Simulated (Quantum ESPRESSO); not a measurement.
# AlN: pressure against volume, fitted and tested on a withheld row

System: AlN, 1 Al and 1 N in the cell, space group F-43m. From the study “AlN (F-43m): from strain to phonon shift”.

Method: DFT PBE, scalar-relativistic, plane waves, GBRV ultrasoft pseudopotentials (Quantum ESPRESSO 7.5). Settings shared by all rows: cutoff 55 Ry, 8×8×8 k-mesh, fixed occupations, SCF threshold 1.00e-12 Ry.

Each row is one run; the cell is scaled evenly and the fractional positions agree within 0.0002.

Results; the value marked ? is withheld (times on 4 MPI ranks of Arm Neoverse V2, shared host):

| volume (Å³/atom) | pressure (GPa) | time |
| --- | --- | --- |
| 10.054 | 13.36 | 2.6 s |
| 10.375 | ? | 2.5 s |
| 10.696 | -0.11 | 2.6 s |
| 11.017 | -5.48 | 2.7 s |
| 11.338 | -10.10 | 2.7 s |

**Question.** Fit the rows given and predict the pressure at volume = 10.375 Å³/atom.

**Law.** The bulk modulus is B = −dP/d ln V, and it changes with volume, so the pressure is fitted as a parabola in u = ln(V/10.696). In symbols, P = c0 + c1 u + c2 u², with pressure in GPa.

**Fit.** Least squares on 4 rows gives c0 = -0.099493, c1 = -193.752 and c2 = 382.283.

| volume (Å³/atom) | u | computed | fit | computed − fit |
| --- | --- | --- | --- | --- |
| 10.054 | -0.061899 | 13.36 | 13.358 | 0.002 |
| 10.696 | 0 | -0.11 | -0.099 | -0.011 |
| 11.017 | 0.02957 | -5.48 | -5.494 | 0.014 |
| 11.338 | 0.05829 | -10.10 | -10.094 | -0.006 |

At V = 10.696, where u = 0, the slope gives B = −dP/d ln V = 194 GPa. The fit crosses zero pressure at u = -5.1e-4, V = 10.69 Å³/atom.

**Prediction.** At volume = 10.375 Å³/atom, u = -0.030471, so the law predicts 6.159 GPa. The computed value is 6.13 GPa, 0.029 below the prediction (0.5 % of it). The row lies between fitted rows, so this is an interpolation.

[Hosts, paths, dates, database ids (printed as entryN), source tags and the programs' standing remarks are cut or masked in the printed files.]
